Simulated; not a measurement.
# TiO2 (Anatase): a band-gap study from PBE to G0W0 at the band limit, part 3 of 3

Aim: a best estimate of the quasiparticle gap of TiO2 (Anatase), with each correction and its cost laid out.

Density functionals, hybrids, G0W0, plane waves, PAW. Known limits of the many-body steps: not at the basis limit.

So far. Step 10 (G0W0, 6×6×6 mesh, 437 empty bands, screening to 200 eV): Against the run with 6×6×6 mesh, 154 empty bands, screening to 100 eV, the gap moves by +0.04 eV. Step 11 (G0W0@HSE06, 6×6×6 mesh, 437 empty bands, screening to …): Against the run with 6×6×6 mesh, 437 empty bands, screening to 200 eV on PBE, the gap moves by +0.39 eV, while the start moved by +1.50 eV.

In doubt: masses and optical values from hybrid runs of this build are listed as unsure (steps 11, 13), which bears on the screening that GW takes from such a start.

## 12. G0W0@PBE, 6×6×6 mesh, 437 empty bands, screening to 200 eV, plasmon pole

A plasmon pole stands in for the full frequency dependence of the screening; this run shows what that costs in accuracy.

This step: G0W0 on PBE, plane waves, PAW.

The input, input.yaml:

```yaml
crystal:
  lattice:
    - [-1.8921, 1.8921, 4.7573]
    - [1.8921, -1.8921, 4.7573]
    - [1.8921, 1.8921, -4.7573]
  atoms:
    - { symbol: Ti, position: [0.0, 0.0, 0.0] }
    - { symbol: Ti, position: [0.75, 0.25, 0.5] }
    - { symbol: O, position: [0.2081, 0.2081, 0.0] }
    - { symbol: O, position: [0.9581, 0.4581, 0.5] }
    - { symbol: O, position: [0.5419, 0.0419, 0.5] }
    - { symbol: O, position: [0.7919, 0.7919, 0.0] }
kpoints:
  mp_grid: { grid: [6, 6, 6] }
hamiltonian:
  xc: pbe
scf:
  occupations: { method: fixed }
gw:
  n_empty_bands: 437
  ecut_chi: 200.0
  qp_bands: [v2, c2]
  qp_kpoints: band_edges
  screening: { model: godby_needs }
```

The run is started by

```sh
dft run input.yaml --threads 3 --pin off --max-ram 64512MiB --backend cuda --events-out ev --progress --plain --runs-dir out --devices 1 --max-vram 24GiB  # rebuilt from the run's record
```

Numbers of over 12 decimals in the logs are rounded to 6 here.

The program printed:

```text
GPUs: using 1 of 1 available (devices: 1).
[...]
GPU FFT provider: cuFFT
GPU libraries: cuBLAS 13.8.1, cuFFT 12.4.0, cuSOLVER 12.3.2
Crystal: 6 atoms, lattice volume = 68.125 Å³
Basis set: ecut = 420 eV, 1315 PW (Γ)
Bands: 30, of which v1, the nominal top of the filled ones, is band 24 counted from 1 (23 counted from 0)
Symmetry: 16 space group operations
[...]
k-points: 30 of 216
[...]
1    26     10.3998   -14.3012    -6.4403   -21.9275  0.7711    11.5933    11.5859  root
[...]
29    23      7.2097   -26.1440     4.4382   -21.3790  0.7622     6.8823     6.8829  root
    29    24      7.2097   -26.1440     4.4382   -21.3790  0.7622     6.8823     6.8829  root
    29    25      9.8146   -13.2308    -6.9730   -21.4109  0.7767    11.0292    11.0216  root
    29    26      9.8146   -13.2308    -6.9730   -21.4109  0.7767    11.0292    11.0216  root
[key lines of the parts left out:]
SCF converged after 6 iterations
Free energy (F): -7277.471112 eV
Fermi energy:    7.290149 eV
```

Wall time 2.2 min (1 × NVIDIA H100 80GB HBM3 (shared by 3 runs) with 3 threads of AMD EPYC 7R13 (Zen 3), shared host); peak memory 5.5 GiB.

This step gave:

* bands summed: 461
* plasmon-pole fit frequency: 31.17 eV
* RPA ε∞ on this mesh (eigenvalues): 5.996, 6.550, 6.550
* plane waves in the screening matrix: 447
* G0W0 gap on the mesh: 3.626 eV
* k of the valence top: 0, 0, -0.5
* k of the conduction bottom: 0, 0, 0
* starting gap on the mesh: 2.167 eV
* least direct G0W0 gap on the computed points: 3.969 eV

Against the run with 6×6×6 mesh, 437 empty bands, screening to 200 eV, the gap moves by −0.03 eV.

## 13. G0W0@PBE0, 6×6×6 mesh, 437 empty bands, screening to 200 eV

This step: G0W0 on PBE0, plane waves, PAW.

input.yaml, as its differences from that of step 12:

```diff
@@ -15,3 +15,3 @@
 hamiltonian:
-  xc: pbe
+  xc: pbe0
 scf:
@@ -23,2 +23,2 @@
   qp_kpoints: band_edges
-  screening: { model: godby_needs }
+  screening: { model: contour_deformation }
```

The program printed:

```text
GPUs: using 1 of 1 available (devices: 1).
[...]
GPU FFT provider: cuFFT
GPU libraries: cuBLAS 13.8.1, cuFFT 12.4.0, cuSOLVER 12.3.2
Crystal: 6 atoms, lattice volume = 68.125 Å³
Basis set: ecut = 420 eV, 1315 PW (Γ)
Bands: 30, of which v1, the nominal top of the filled ones, is band 24 counted from 1 (23 counted from 0)
Symmetry: 16 space group operations
[...]
k-points: 30 of 216
[...]
1    25     11.2989   -12.7878    -6.7625   -19.8457  0.7686    11.5954    11.5943  root
     1    26     11.3198   -13.4869    -6.0693   -19.8421  0.7710    11.6067    11.6057  root
[...]
29    23      5.8244   -26.2641     3.8028   -22.8100  0.7719     6.1719     6.1731  root
    29    24      5.8244   -26.2641     3.8028   -22.8100  0.7719     6.1719     6.1731  root
    29    25     10.7290   -12.5854    -6.3890   -19.2652  0.7776    11.0208    11.0199  root
    29    26     10.7290   -12.5854    -6.3890   -19.2652  0.7776    11.0208    11.0199  root
[key lines of the parts left out:]
Free energy (F): -7276.825133 eV
Fermi energy:    5.892339 eV
```

It took 2.4 min on 1 × NVIDIA H100 80GB HBM3 (shared by 3 runs) with 3 threads; peak memory 3.1 GiB; 3.5 min of CPU time.

This step gave:

- bands summed: 461
- RPA ε∞ on this mesh (eigenvalues): 4.120, 4.302, 4.302
- plane waves in the screening matrix: 447
- G0W0 gap on the mesh: 4.322 eV
- k of the valence top: 0, 0, -0.5
- k of the conduction bottom: 0, 0, 0
- starting gap on the mesh: 4.408 eV
- least direct G0W0 gap on the computed points: 4.679 eV

Against the run with 6×6×6 mesh, 437 empty bands, screening to 200 eV on HSE06, the gap moves by +0.27 eV, while the start moved by +0.74 eV.

## 14. The ladder

Times are wall times on 1 × NVIDIA H100 80GB HBM3 (shared by 3 runs) with 3 threads of AMD EPYC 7R13 (Zen 3), shared host, good to a factor of about two. G0W0 rows are gaps on the mesh, lowered by the amount that the mesh misses the start's edges, a rough step that assumes the same correction there.

```csv
level,gap (eV),least direct gap (eV),time
PBE,2.12,2.46,6.9 s
LDA,2.01,2.36,9.9 s
r2SCAN,2.50,2.86,3.3 s
HSE06,3.61,3.98,47 s
PBE0,4.36,4.72,71 s
DDH-PBE0,3.43,3.79,59 s
G0W0@PBE (154 empty bands),3.57,-,23 s
G0W0@PBE (437 empty bands),3.61,-,66 s
G0W0@HSE06 (437 empty bands),4.00,-,2.6 min
"G0W0@PBE (437 empty bands, plasmon pole)",3.58,-,2.2 min
G0W0@PBE0 (437 empty bands),4.27,-,2.4 min
```

## 15. Adding up the best estimate

```csv
term,eV,running total (eV)
"G0W0 on the mesh, top rung",3.654,3.654
"to the limit, by a line in one over the bands through the two top rungs",+0.023,3.676
band edges off the mesh,−0.046,3.630
```

Changes that are not added in, each against a run with equal bands and cutoff:

```csv
change,eV
start HSE06,+0.39
plasmon pole in place of full frequency,−0.03
start PBE0,+0.67
```

## 16. What came out

```
PBE gap                     : 2.12 eV, indirect
HSE06                       : 3.61 eV
PBE0                        : 4.36 eV
DDH-PBE0                    : 3.43 eV
G0W0, top rung on the mesh  : 3.65 eV
best estimate, G0W0@PBE     : 3.63 eV
GW settings of the top rung : 6×6×6 mesh, 437 empty bands, screening to 200 eV
known limits                : one-shot GW, static lattice; one k mesh, untested
```

The best estimate for G0W0@PBE is 3.63 eV, indirect by PBE, against 2.12 eV at the start. The limit rests on the two highest rungs, unchecked by another pair. The term for edges off the mesh assumes that the correction there equals that on the mesh, which is rough. Of the changes left open the largest, +0.67 eV, comes from starting at PBE0. Among the functionals HSE06 comes nearest: −0.02 eV from the estimate. That ranking leans on the start chosen for G0W0. The RPA ε∞ on the GW mesh averages 6.4 against 6.6 from perturbation theory, which takes a denser mesh of its own and holds the xc response as well. All runs took 13 min, 69 % of it in G0W0. Against experiment, by the best estimate: the gap of 3.63 eV lies +0.33 eV from the measured 3.3 eV (optical, 2021); the gap of 3.63 eV lies +0.46 eV from the measured 3.17 eV (kind not stated, 2020); the direct gap of 4.02 eV lies +0.84 eV from the measured 3.18 ± 0.03 eV (direct, 300 K, 2022); the direct gap of 4.02 eV lies +0.04 eV from the measured 3.98 eV (electronic, quoted 2020); the gap of 3.63 eV lies +0.41 eV from the measured 3.22 eV (indirect, 2023). An exciton line or allowed optical edge lies below the quasiparticle gap by the binding energy; a forbidden edge can push the onset above it. The calculation has static nuclei and no excitons; a measured gap holds zero-point and thermal motion, which mostly lowers it. Since the estimate itself misses experiment by 0.41 eV, nearness to it is no verdict on a functional.

[Paths, hosts, dates, memory and timing lines, banners, echoed tables and standing remarks are left out of the program output.]

[Logs are printed without paths, hosts, clocks, repeated set-up lines and the standing remarks that a program may print on its own settings, such as how far it seeks lower states.]

[Runs of the session that timed out or met a known fault of the program may be left out.]

[Cells called generated may have been cut or substituted from an entry of the Crystallography Open Database or the Materials Project.]

[Hosts, paths, dates, database ids (printed as entryN), source tags and the programs' standing remarks are cut or masked in the printed files.]
